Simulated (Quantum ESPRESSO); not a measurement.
# TiC: pressure against volume, fitted and tested on a withheld row

The database entry behind the starting cell differs from later determinations by our own check (0.1 to 0.3 % short, probably kX units), so it need not match the best structure at ambient conditions.

System: TiC, 1 Ti and 1 C in the cell, space group Fm-3m. From the study “TiC (Fm-3m): pressure coefficients of the zone-centre modes”.

Method: DFT LDA, scalar-relativistic, plane waves, PseudoDojo norm-conserving pseudopotentials (Quantum ESPRESSO 7.5). Settings shared by all rows: cutoff 92 Ry, 16×16×16 k-mesh, Marzari-Vanderbilt occupations, smearing width 0.02 Ry, SCF threshold 1.00e-12 Ry.

Each row is one run; the cell is scaled evenly and the fractional positions agree within 0.0002.

Computed values, one withheld (times on 4 MPI ranks of Arm Neoverse V1, shared host):

| volume (Å³/atom) | pressure (GPa) | time |
| --- | --- | --- |
| 9.0967 | 20.00 | 28 s |
| 9.2007 | 16.00 | 29 s |
| 9.3107 | 12.00 | 27 s |
| 9.4274 | ? | 28 s |
| 9.5515 | 4.00 | 31 s |
| 9.6834 | 0.02 | 31 s |
| 9.8263 | -4.00 | 29 s |

Q: What pressure should the row at volume = 9.4274 Å³/atom hold? Fit a suitable law to the other rows.

**Law.** The bulk modulus is B = −dP/d ln V, and it changes with volume, so the pressure is fitted as a parabola in u = ln(V/9.4274). In symbols, P = c0 + c1 u + c2 u², with pressure in GPa.

**Fit.** Least squares on 6 rows gives c0 = 8.001, c1 = -314.313 and c2 = 601.068.

| volume (Å³/atom) | u | computed | fit | computed − fit |
| --- | --- | --- | --- | --- |
| 9.0967 | -0.035709 | 20.00 | 19.991 | 0.009 |
| 9.2007 | -0.024341 | 16.00 | 16.008 | -0.008 |
| 9.3107 | -0.012456 | 12.00 | 12.009 | -0.009 |
| 9.5515 | 0.013078 | 4.00 | 3.993 | 0.007 |
| 9.6834 | 0.026793 | 0.02 | 0.011 | 0.009 |
| 9.8263 | 0.041442 | -4.00 | -3.992 | -0.008 |

At V = 9.4274, where u = 0, the slope gives B = −dP/d ln V = 314 GPa. The fit crosses zero pressure at u = 0.0268, V = 9.684 Å³/atom.

**Prediction.** At volume = 9.4274 Å³/atom, u = 0, so the law predicts 8.001 GPa. The computed value is 8.00 GPa, within one unit of its last digit of the prediction. The row lies between fitted rows, so this is an interpolation. The miss is of the size of the rounding of the printed values.

[Hosts, paths, dates, database ids (printed as entryN), source tags and the programs' standing remarks are cut or masked in the printed files.]
